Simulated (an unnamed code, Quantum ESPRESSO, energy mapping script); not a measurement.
# Spin model of CuF2 monolayer from collinear orders

Wanted: the magnetic order of CuF2 monolayer, its couplings and an estimate of its ordering temperature, by LDA+U (6.6 eV), QE, GBRV.

Calculated with Quantum ESPRESSO 7.5; LDA with U = 6.6 eV on Cu d, ortho-atomic projectors; plane waves, U on orthogonalised atomic orbitals unless named otherwise, collinear spin, no spin–orbit coupling.

**1. Set-up**

The cell holds 3 atoms: 1 Cu and 2 F. Cell: a = 3.733 Å, b = 3.733 Å, c = 15.000 Å, α = 90.0°, β = 90.0°, γ = 90.0°. It derives from CuF2. one layer cut from the bulk crystal, unrelaxed, 15 A of vacuum. Vacuum lies along c.

The cell comes from a database of computed structures, and need not be the one that the compound takes in experiment.

A Hubbard U penalises fractional filling of the shell. It raises the cost of virtual hops to the neighbours, so couplings that rest on such hops usually weaken. These runs use Quantum ESPRESSO.

**2. Parallel start in cell A (6 atoms)**

The parallel order is the zero of energy for this cell and mesh.

The potential files are GBRV's for LDA; pw.x takes the functional from them.

pw.in reads:

```
&control
  calculation = 'scf'
  prefix = 'pw'
  outdir = './tmp/'
  pseudo_dir = './pseudo/'
  verbosity = 'low'
/
&system
  ibrav = 0
  nat = 6
  ntyp = 2
  ecutwfc = 45
  ecutrho = 360
  nbnd = 47
  occupations = 'smearing'
  smearing = 'fd'
  degauss = 0.00367493
  nspin = 2
  starting_magnetization(1) = 0.0526
/
&electrons
  conv_thr = 1.5e-08
  electron_maxstep = 120
  mixing_beta = 0.3
  mixing_mode = 'plain'
/
ATOMIC_SPECIES
  Cu 63.5460 Cu.upf
  F 18.9984 F.upf
CELL_PARAMETERS angstrom
  3.73279800 0.00000000 0.00000000
  0.00000000 7.46559600 0.00000000
  0.00000000 0.00000000 15.00000000
ATOMIC_POSITIONS crystal
  Cu 0.00000000 0.00000000 0.50000000
  Cu 0.00000000 0.50000000 0.50000000
  F 0.50000000 0.00000000 0.50000000
  F 0.50000000 0.50000000 0.50000000
  F 0.00000000 0.25000000 0.50000000
  F 0.00000000 0.75000000 0.50000000
K_POINTS automatic
  7 4 1 0 0 0
HUBBARD {ortho-atomic}
U Cu-3d 6.6
```

Command:

```bash
OMP_NUM_THREADS=1 mpirun -n 8 pw.x -nk 4 -in pw.in > pw.out
```

Output:

```text
Program PWSCF v.7.5 starts
[...]
unit-cell volume          =    2820.8944 (a.u.)^3
     number of atoms/cell      =            6
[...]
number of electrons       =        66.00
     number of Kohn-Sham states=           47
     kinetic-energy cutoff     =      45.0000  Ry
     charge density cutoff     =     360.0000  Ry
     scf convergence threshold =      1.5E-08
[...]
Exchange-correlation=  SLA  PZ   NOGX NOGC
[...]
Hubbard projectors: ortho-atomic
     Hubbard parameters of DFT+U (Dudarev formulation) in eV:
[...]
atomic species   magnetization
[...]
8 Sym. Ops., with inversion, found
[...]
number of k points=    12  Fermi-Dirac smearing, width (Ry)=  0.0037
[...]
Number of occupied Hubbard levels =   16.0000
     Atomic wfc used for Hubbard projectors are orthogonalized
[...]
iteration #  1     ecut=    45.00 Ry     beta= 0.30
[...]
Number of occupied Hubbard levels =   17.9270
[...]
total energy              =   -1000.84669244 Ry
     estimated scf accuracy    <       0.80299600 Ry
     total magnetization       =     1.87 Bohr mag/cell
     absolute magnetization    =     2.14 Bohr mag/cell
     iteration #  2     ecut=    45.00 Ry     beta= 0.30
[...]
total energy              =   -1001.04777899 Ry
     estimated scf accuracy    <       0.07449839 Ry
     total magnetization       =     2.00 Bohr mag/cell
     absolute magnetization    =     2.07 Bohr mag/cell
     iteration #  3     ecut=    45.00 Ry     beta= 0.30
[...]
total energy              =   -1001.04865685 Ry
     estimated scf accuracy    <       0.03828973 Ry
     total magnetization       =     2.00 Bohr mag/cell
     absolute magnetization    =     2.07 Bohr mag/cell
     iteration #  4     ecut=    45.00 Ry     beta= 0.30
[...]
total energy              =   -1001.04921678 Ry
     estimated scf accuracy    <       0.00949522 Ry
     total magnetization       =     2.00 Bohr mag/cell
     absolute magnetization    =     2.09 Bohr mag/cell
     iteration #  5     ecut=    45.00 Ry     beta= 0.30
[...]
total energy              =   -1001.05135677 Ry
     estimated scf accuracy    <       0.00048723 Ry
     total magnetization       =     2.00 Bohr mag/cell
     absolute magnetization    =     2.09 Bohr mag/cell
     iteration #  6     ecut=    45.00 Ry     beta= 0.30
[...]
total energy              =   -1001.05150006 Ry
     estimated scf accuracy    <       0.00014269 Ry
     total magnetization       =     2.00 Bohr mag/cell
     absolute magnetization    =     2.09 Bohr mag/cell
     iteration #  7     ecut=    45.00 Ry     beta= 0.30
[...]
total energy              =   -1001.05152511 Ry
     estimated scf accuracy    <       0.00001124 Ry
     total magnetization       =     2.00 Bohr mag/cell
     absolute magnetization    =     2.10 Bohr mag/cell
     iteration #  8     ecut=    45.00 Ry     beta= 0.30
[...]
total energy              =   -1001.05152567 Ry
     estimated scf accuracy    <       0.00000272 Ry
     total magnetization       =     2.00 Bohr mag/cell
     absolute magnetization    =     2.10 Bohr mag/cell
     iteration #  9     ecut=    45.00 Ry     beta= 0.30
[...]
total energy              =   -1001.05152656 Ry
     estimated scf accuracy    <       0.00000131 Ry
     total magnetization       =     2.00 Bohr mag/cell
     absolute magnetization    =     2.10 Bohr mag/cell
     iteration # 10     ecut=    45.00 Ry     beta= 0.30
[...]
total energy              =   -1001.05152692 Ry
     estimated scf accuracy    <       0.00000012 Ry
     total magnetization       =     2.00 Bohr mag/cell
     absolute magnetization    =     2.10 Bohr mag/cell
     iteration # 11     ecut=    45.00 Ry     beta= 0.30
[...]
total energy              =   -1001.05152689 Ry
     estimated scf accuracy    <       0.00000006 Ry
     total magnetization       =     2.00 Bohr mag/cell
     absolute magnetization    =     2.10 Bohr mag/cell
     iteration # 12     ecut=    45.00 Ry     beta= 0.30
[...]
Magnetic moment per site  (integrated on atomic sphere of radius R)
     atom   1 (R=0.206)  charge= 16.1427  magn=  0.8186
     atom   2 (R=0.206)  charge= 16.1427  magn=  0.8186
     atom   3 (R=0.206)  charge=  6.2295  magn=  0.0786
     atom   4 (R=0.206)  charge=  6.2295  magn=  0.0786
     atom   5 (R=0.206)  charge=  6.2295  magn=  0.0786
     atom   6 (R=0.206)  charge=  6.2295  magn=  0.0786
     End of self-consistent calculation
     =================== HUBBARD OCCUPATIONS ===================
     ------------------------ ATOM    1 ------------------------
     Tr[ns(  1)] (up, down, total) =   4.95977  4.14426  9.10403
     Atomic magnetic moment for atom   1 =   0.81551
     SPIN  1
     eigenvalues:
[...]
Number of occupied Hubbard levels =   18.2081
 ------ SPIN UP ------------
          k = 0.0000 0.0000 0.0000 ( 14385 PWs)   bands (ev):
  -116.6337-116.6336 -74.8821 -74.8814 -74.8814 -74.8814 -73.5696 -73.5696
   -26.6994 -26.3684 -26.1142 -26.0463 -13.0778 -11.2025 -10.8138 -10.7544
   -10.5137 -10.2260 -10.2260 -10.2195  -9.8658  -9.7571  -9.6761  -9.6761
    -9.3577  -8.2410  -7.6504  -7.5262  -7.3366  -7.0780  -6.8472  -6.8472
    -6.7657  -6.6330  -0.8622   1.2139   1.6347   1.9049   2.5471   3.1119
     3.3202   3.4673   4.1529   4.3373   4.5445   5.3158   6.0199
          k = 0.0000 0.1250 0.0000 ( 14414 PWs)   bands (ev):
  -116.6337-116.6336 -74.8820 -74.8815 -74.8814 -74.8814 -73.5696 -73.5696
   -26.6578 -26.4293 -26.0928 -26.0500 -12.8381 -11.2318 -11.1559 -10.8853
   -10.6920 -10.3244 -10.2250 -10.2205  -9.8671  -9.8647  -9.6144  -9.3935
    -8.9368  -8.1220  -7.7239  -7.7091  -7.2327  -7.0463  -6.9128  -6.8270
    -6.8167  -6.6651  -0.5766   1.2020   1.3384   1.8083   2.2082   3.1577
     3.2428   3.4999   4.1286   4.2345   5.2801   5.2914   6.0985
          k = 0.0000-0.2500 0.0000 ( 14430 PWs)   bands (ev):
  -116.6336-116.6336 -74.8818 -74.8818 -74.8814 -74.8814 -73.5696 -73.5696
   -26.5513 -26.5513 -26.0644 -26.0644 -12.1712 -12.1711 -11.0321 -11.0321
   -10.5250 -10.5250 -10.2227 -10.2227  -9.8693  -9.8692  -9.4919  -9.4919
[...]
3.6234   3.6234   4.0016   4.0016   5.8390   5.8392   6.0788
          k = 0.1429 0.0000 0.0000 ( 14379 PWs)   bands (ev):
  -116.6337-116.6336 -74.8821 -74.8816 -74.8815 -74.8814 -73.5696 -73.5696
[...]
3.5540   3.6660   4.3516   4.5573   4.7578   5.4836   6.1103
          k = 0.1429 0.1250 0.0000 ( 14403 PWs)   bands (ev):
  -116.6336-116.6336 -74.8820 -74.8816 -74.8815 -74.8815 -73.5696 -73.5696
[...]
3.4108   3.7310   4.2719   4.4429   5.4623   5.4991   6.2027
          k = 0.1429-0.2500 0.0000 ( 14408 PWs)   bands (ev):
  -116.6336-116.6336 -74.8817 -74.8817 -74.8815 -74.8815 -73.5696 -73.5696
[...]
3.7816   3.7816   4.2262   4.2262   6.0277   6.0278   6.1155
          k = 0.2857 0.0000 0.0000 ( 14387 PWs)   bands (ev):
  -116.6336-116.6336 -74.8821 -74.8818 -74.8818 -74.8814 -73.5696 -73.5696
[...]
4.1711   4.2501   4.9452   5.2135   5.3950   5.5943   5.8638
          k = 0.2857 0.1250 0.0000 ( 14389 PWs)   bands (ev):
  -116.6336-116.6336 -74.8820 -74.8818 -74.8818 -74.8815 -73.5696 -73.5696
[...]
4.0385   4.3418   4.6949   5.0462   5.7484   5.9257   5.9946
          k = 0.2857-0.2500 0.0000 ( 14406 PWs)   bands (ev):
  -116.6336-116.6336 -74.8818 -74.8818 -74.8817 -74.8817 -73.5696 -73.5696
[...]
4.2259   4.2259   4.8238   4.8238   6.0376   6.0376   6.1785
          k = 0.4286 0.0000 0.0000 ( 14343 PWs)   bands (ev):
  -116.6336-116.6335 -74.8821 -74.8821 -74.8820 -74.8814 -73.5696 -73.5695
[...]
4.2027   5.1363   5.1818   5.1870   5.7210   5.7381   5.9120
          k = 0.4286 0.1250 0.0000 ( 14347 PWs)   bands (ev):
[...]
k = 0.4286-0.2500 0.0000 ( 14326 PWs)   bands (ev):
[...]
------ SPIN DOWN ----------
          k = 0.0000 0.0000 0.0000 ( 14385 PWs)   bands (ev):
[...]
k = 0.0000 0.1250 0.0000 ( 14414 PWs)   bands (ev):
[...]
k = 0.0000-0.2500 0.0000 ( 14430 PWs)   bands (ev):
[...]
k = 0.1429 0.0000 0.0000 ( 14379 PWs)   bands (ev):
[...]
k = 0.1429 0.1250 0.0000 ( 14403 PWs)   bands (ev):
[...]
k = 0.1429-0.2500 0.0000 ( 14408 PWs)   bands (ev):
[...]
k = 0.2857 0.0000 0.0000 ( 14387 PWs)   bands (ev):
[...]
k = 0.2857 0.1250 0.0000 ( 14389 PWs)   bands (ev):
  -115.4233-115.4233 -73.4709 -73.4708 -73.4707 -73.4704 -72.9270 -72.9270
[...]
4.0529   4.3950   4.7021   5.0957   5.7787   5.9393   6.0001
          k = 0.2857-0.2500 0.0000 ( 14406 PWs)   bands (ev):
  -115.4233-115.4233 -73.4708 -73.4707 -73.4707 -73.4706 -72.9270 -72.9270
[...]
4.2339   4.2339   4.8765   4.8765   6.0494   6.0494   6.2083
          k = 0.4286 0.0000 0.0000 ( 14343 PWs)   bands (ev):
  -115.4233-115.4233 -73.4710 -73.4710 -73.4710 -73.4702 -72.9270 -72.9270
[...]
4.2102   5.1595   5.1871   5.2037   5.7468   5.7852   5.9134
          k = 0.4286 0.1250 0.0000 ( 14347 PWs)   bands (ev):
  -115.4233-115.4233 -73.4710 -73.4710 -73.4709 -73.4703 -72.9270 -72.9270
[...]
-2.6859  -1.4312   1.9655   2.4868   2.7352   3.1774   3.7092   4.1646
     4.3349   4.9873   5.3299   5.3366   5.3704   5.3784   5.9052
          k = 0.4286-0.2500 0.0000 ( 14326 PWs)   bands (ev):
  -115.4233-115.4233 -73.4710 -73.4710 -73.4706 -73.4706 -72.9270 -72.9270
   -26.0722 -26.0722 -25.9139 -25.9139 -11.4937 -11.4937 -10.7591 -10.7591
   -10.0914 -10.0914  -9.8268  -9.8268  -9.5691  -9.5690  -8.3172  -8.3172
    -7.0484  -7.0484  -6.9764  -6.9764  -6.5070  -6.5070  -6.2803  -6.2803
    -2.0069  -2.0069   2.4132   2.4132   2.6166   2.6166   4.1990   4.1990
     4.6269   4.6269   4.7109   4.7109   5.7848   5.7851   5.8660
     the Fermi energy is    -4.3079 ev
!    total energy              =   -1001.05152683 Ry
     estimated scf accuracy    <          2.5E-09 Ry
     smearing contrib. (-TS)   =      -0.00000004 Ry
     internal energy E=F+TS    =   -1001.05152679 Ry
     The total energy is F=E-TS. E is the sum of the following terms:
     one-electron contribution =   -2935.54447576 Ry
     hartree contribution      =    1472.63592042 Ry
     xc contribution           =    -112.78214286 Ry
     ewald contribution        =     574.52304787 Ry
     Hubbard energy            =       0.11612354 Ry
     total magnetization       =     2.00 Bohr mag/cell
     absolute magnetization    =     2.10 Bohr mag/cell
     convergence has been achieved in  12 iterations
=------------------------------------------------------------------------------=
   JOB DONE.
=------------------------------------------------------------------------------=
```

The job ended after 42 s (8 MPI ranks of Arm Neoverse V2, shared host; peak memory 2.1 GiB).

Spin moment in the sphere by atom:

```
atom  spin moment in the sphere (μB)
 Cu1                           0.819
 Cu2                           0.819
  F3                           0.079
  F4                           0.079
  F5                           0.079
  F6                           0.079
```

The run ends ferromagnetic.

**3. Order 2: compensated +−, cell A of 6 atoms**

This order reverses 2 of the 4 neighbours at 3.73 Å, 4 of the 4 neighbours at 5.28 Å and 0 of the 4 neighbours at 7.47 Å, counted for an average magnetic atom.

Changes to pw.in since step 2:

```diff
@@ -10,6 +10,6 @@
   nat = 6
-  ntyp = 2
+  ntyp = 3
   ecutwfc = 45
   ecutrho = 360
-  nbnd = 47
+  nbnd = 46
   occupations = 'smearing'
@@ -19,2 +19,3 @@
   starting_magnetization(1) = 0.0526
+  starting_magnetization(2) = -0.0526
 /
@@ -27,3 +28,4 @@
 ATOMIC_SPECIES
-  Cu 63.5460 Cu.upf
+  Cu1 63.5460 Cu.upf
+  Cu2 63.5460 Cu.upf
   F 18.9984 F.upf
@@ -34,4 +36,4 @@
 ATOMIC_POSITIONS crystal
-  Cu 0.00000000 0.00000000 0.50000000
-  Cu 0.00000000 0.50000000 0.50000000
+  Cu1 0.00000000 0.00000000 0.50000000
+  Cu2 0.00000000 0.50000000 0.50000000
   F 0.50000000 0.00000000 0.50000000
@@ -43,2 +45,3 @@
 HUBBARD {ortho-atomic}
-U Cu-3d 6.6
+U Cu1-3d 6.6
+U Cu2-3d 6.6
```

Output:

```text
[banner, memory and clock lines left out]
Program PWSCF v.7.5 starts
[...]
unit-cell volume          =    2820.8944 (a.u.)^3
     number of atoms/cell      =            6
[...]
number of electrons       =        66.00
     number of Kohn-Sham states=           46
     kinetic-energy cutoff     =      45.0000  Ry
     charge density cutoff     =     360.0000  Ry
     scf convergence threshold =      1.5E-08
[...]
Exchange-correlation=  SLA  PZ   NOGX NOGC
[...]
Hubbard projectors: ortho-atomic
     Hubbard parameters of DFT+U (Dudarev formulation) in eV:
[...]
atomic species   magnetization
[...]
8 Sym. Ops., with inversion, found
[...]
number of k points=    12  Fermi-Dirac smearing, width (Ry)=  0.0037
[...]
Number of occupied Hubbard levels =   16.0000
     Atomic wfc used for Hubbard projectors are orthogonalized
[...]
iteration #  1     ecut=    45.00 Ry     beta= 0.30
[...]
Number of occupied Hubbard levels =   17.9416
[...]
total energy              =   -1000.88521787 Ry
     estimated scf accuracy    <       0.79837071 Ry
     total magnetization       =    -0.00 Bohr mag/cell
     absolute magnetization    =     2.09 Bohr mag/cell
     iteration #  2     ecut=    45.00 Ry     beta= 0.30
[...]
total energy              =   -1001.05899082 Ry
     estimated scf accuracy    <       0.06929615 Ry
     total magnetization       =     0.00 Bohr mag/cell
     absolute magnetization    =     1.90 Bohr mag/cell
     iteration #  3     ecut=    45.00 Ry     beta= 0.30
[...]
total energy              =   -1001.05786743 Ry
     estimated scf accuracy    <       0.03537288 Ry
     total magnetization       =     0.00 Bohr mag/cell
     absolute magnetization    =     1.90 Bohr mag/cell
[...]
total energy              =   -1001.06050701 Ry
[...]
iteration # 12     ecut=    45.00 Ry     beta= 0.30
[...]
total energy              =   -1001.06050706 Ry
     estimated scf accuracy    <       0.00000003 Ry
     total magnetization       =    -0.00 Bohr mag/cell
     absolute magnetization    =     1.94 Bohr mag/cell
     iteration # 13     ecut=    45.00 Ry     beta= 0.30
[...]
Magnetic moment per site  (integrated on atomic sphere of radius R)
     atom   1 (R=0.206)  charge= 16.1506  magn=  0.7861
     atom   2 (R=0.206)  charge= 16.1506  magn= -0.7861
[...]
SPIN  1
     eigenvalues:
[...]
eigenvectors (columns):
[...]
occupation matrix ns (before diag.):
[...]
SPIN  2
     eigenvalues:
[...]
eigenvectors (columns):
[...]
occupation matrix ns (before diag.):
[...]
-0.000  0.000  0.000  0.991 -0.000
       0.000  0.000  0.000 -0.000  0.996
     Number of occupied Hubbard levels =   18.2424
 ------ SPIN UP ------------
          k = 0.0000 0.0000 0.0000 ( 14385 PWs)   bands (ev):
  -116.4984-115.3315 -74.7619 -74.7127 -73.4616 -73.3923 -73.3648 -72.8413
   -26.6589 -26.2978 -26.0732 -25.8686 -12.3346 -10.9495 -10.5153 -10.1024
   -10.0166  -9.7623  -9.6183  -9.6157  -9.5936  -9.3515  -9.2253  -9.1384
    -8.2213  -8.0421  -7.6251  -7.5045  -7.0534  -6.8158  -6.8088  -6.6307
[...]
3.3427   3.4709   4.1546   4.3439   4.5459   5.3202
          k = 0.0000 0.1250 0.0000 ( 14414 PWs)   bands (ev):
  -116.4984-115.3315 -74.7620 -74.7127 -73.4616 -73.3923 -73.3648 -72.8413
[...]
3.2474   3.5231   4.1359   4.2636   5.2833   5.3013
          k = 0.0000-0.2500 0.0000 ( 14430 PWs)   bands (ev):
  -116.4984-115.3315 -74.7620 -74.7127 -73.4616 -73.3923 -73.3648 -72.8413
[...]
3.6282   3.6297   4.0131   4.0473   5.8506   5.8655
          k = 0.1429 0.0000 0.0000 ( 14379 PWs)   bands (ev):
[...]
k = 0.1429-0.2500 0.0000 ( 14408 PWs)   bands (ev):
[...]
k = 0.2857-0.2500 0.0000 ( 14406 PWs)   bands (ev):
[...]
------ SPIN DOWN ----------
[...]
k = 0.2857-0.2500 0.0000 ( 14406 PWs)   bands (ev):
[...]
k = 0.4286 0.0000 0.0000 ( 14343 PWs)   bands (ev):
[...]
k = 0.4286 0.1250 0.0000 ( 14347 PWs)   bands (ev):
  -116.4982-115.3316 -74.7619 -74.7133 -73.4615 -73.3924 -73.3656 -72.8413
[...]
4.3331   4.9718   5.3286   5.3339   5.3625   5.3712
          k = 0.4286-0.2500 0.0000 ( 14326 PWs)   bands (ev):
  -116.4982-115.3316 -74.7619 -74.7133 -73.4615 -73.3924 -73.3656 -72.8413
[...]
-7.3301  -7.1537  -7.0877  -7.0456  -6.7565  -6.5135  -6.4314  -6.3585
    -5.7718  -2.0875   2.2953   2.4030   2.6145   2.6182   4.1754   4.1956
     4.6127   4.6216   4.7082   4.7110   5.7806   5.7843
     the Fermi energy is    -4.5475 ev
!    total energy              =   -1001.06050704 Ry
     estimated scf accuracy    <       0.00000001 Ry
     smearing contrib. (-TS)   =      -0.00000000 Ry
     internal energy E=F+TS    =   -1001.06050704 Ry
     The total energy is F=E-TS. E is the sum of the following terms:
     one-electron contribution =   -2935.75855484 Ry
     hartree contribution      =    1472.82982141 Ry
     xc contribution           =    -112.78100117 Ry
     ewald contribution        =     574.52304787 Ry
     Hubbard energy            =       0.12617969 Ry
     total magnetization       =    -0.00 Bohr mag/cell
     absolute magnetization    =     1.94 Bohr mag/cell
     convergence has been achieved in  13 iterations
```

Run time: 48 s. Hardware: 8 MPI ranks; peak memory 2.6 GiB.

Spin moment in the sphere by atom:

```
atom  spin moment in the sphere (μB)
 Cu1                           0.786
 Cu2                          -0.786
  F3                           0.070
  F4                          -0.070
  F5                           0.000
  F6                           0.000
```

The run ends antiferromagnetic, 61.09 meV a magnetic atom below the parallel order of its cell.

**4. Run 3 (parallel; cell B, 6 atoms)**

A new cell needs its own zero of energy.

This run holds the same structure in another cell (a 3.733 → 5.279 Å, γ 90.0 → 45.0°).

pw.in reads:

```
&control
  calculation = 'scf'
  prefix = 'pw'
  outdir = './tmp/'
  pseudo_dir = './pseudo/'
  verbosity = 'low'
/
&system
  ibrav = 0
  nat = 6
  ntyp = 2
  ecutwfc = 45
  ecutrho = 360
  nbnd = 47
  occupations = 'smearing'
  smearing = 'fd'
  degauss = 0.00367493
  nspin = 2
  starting_magnetization(1) = 0.0526
/
&electrons
  conv_thr = 1.5e-08
  electron_maxstep = 120
  mixing_beta = 0.3
  mixing_mode = 'plain'
/
ATOMIC_SPECIES
  Cu 63.5460 Cu.upf
  F 18.9984 F.upf
CELL_PARAMETERS angstrom
  3.73279800 3.73279800 0.00000000
  0.00000000 7.46559600 0.00000000
  0.00000000 0.00000000 15.00000000
ATOMIC_POSITIONS crystal
  Cu 0.00000000 0.00000000 0.50000000
  Cu 0.00000000 0.50000000 0.50000000
  F 0.50000000 0.75000000 0.50000000
  F 0.50000000 0.25000000 0.50000000
  F 0.00000000 0.25000000 0.50000000
  F 0.00000000 0.75000000 0.50000000
K_POINTS automatic
  7 7 1 0 0 0
HUBBARD {ortho-atomic}
U Cu-3d 6.6
```

Command:

```bash
OMP_NUM_THREADS=1 mpirun -n 8 pw.x -nk 8 -in pw.in > pw.out
```

Output:

```text
[banner, memory and clock lines left out]
Program PWSCF v.7.5 starts
[...]
unit-cell volume          =    2820.8944 (a.u.)^3
     number of atoms/cell      =            6
[...]
number of electrons       =        66.00
     number of Kohn-Sham states=           47
     kinetic-energy cutoff     =      45.0000  Ry
     charge density cutoff     =     360.0000  Ry
[...]
The total energy is F=E-TS. E is the sum of the following terms:
     one-electron contribution =   -2935.54294338 Ry
     hartree contribution      =    1472.63421050 Ry
     xc contribution           =    -112.78197377 Ry
     ewald contribution        =     574.52304787 Ry
     Hubbard energy            =       0.11612981 Ry
     total magnetization       =     2.00 Bohr mag/cell
     absolute magnetization    =     2.10 Bohr mag/cell
     convergence has been achieved in  11 iterations
[key lines of the parts left out:]
!    total energy              =   -1001.05152902 Ry
the Fermi energy is    -4.2838 ev
```

The job ended after 53 s (8 MPI ranks; peak memory 3.3 GiB).

The run ends ferromagnetic. For each magnetic atom its energy differs from the parallel run of the first cell by -0.01 meV, an error that one common reference would have brought in.

[end of part 1 of 2]

[Logs and program files are shortened in this print: banners, set-up blocks, solver, clock and traceback lines can be left out without a mark of their own.]

[Logs are printed without paths, hosts, clocks, repeated set-up lines and the standing remarks that a program may print on its own settings, such as how far it seeks lower states.]

[Hosts, paths, dates, database ids (printed as entryN), source tags and the programs' standing remarks are cut or masked in the printed files.]

[Where a cell is said to come from a database of computed structures, the database is the Materials Project.]
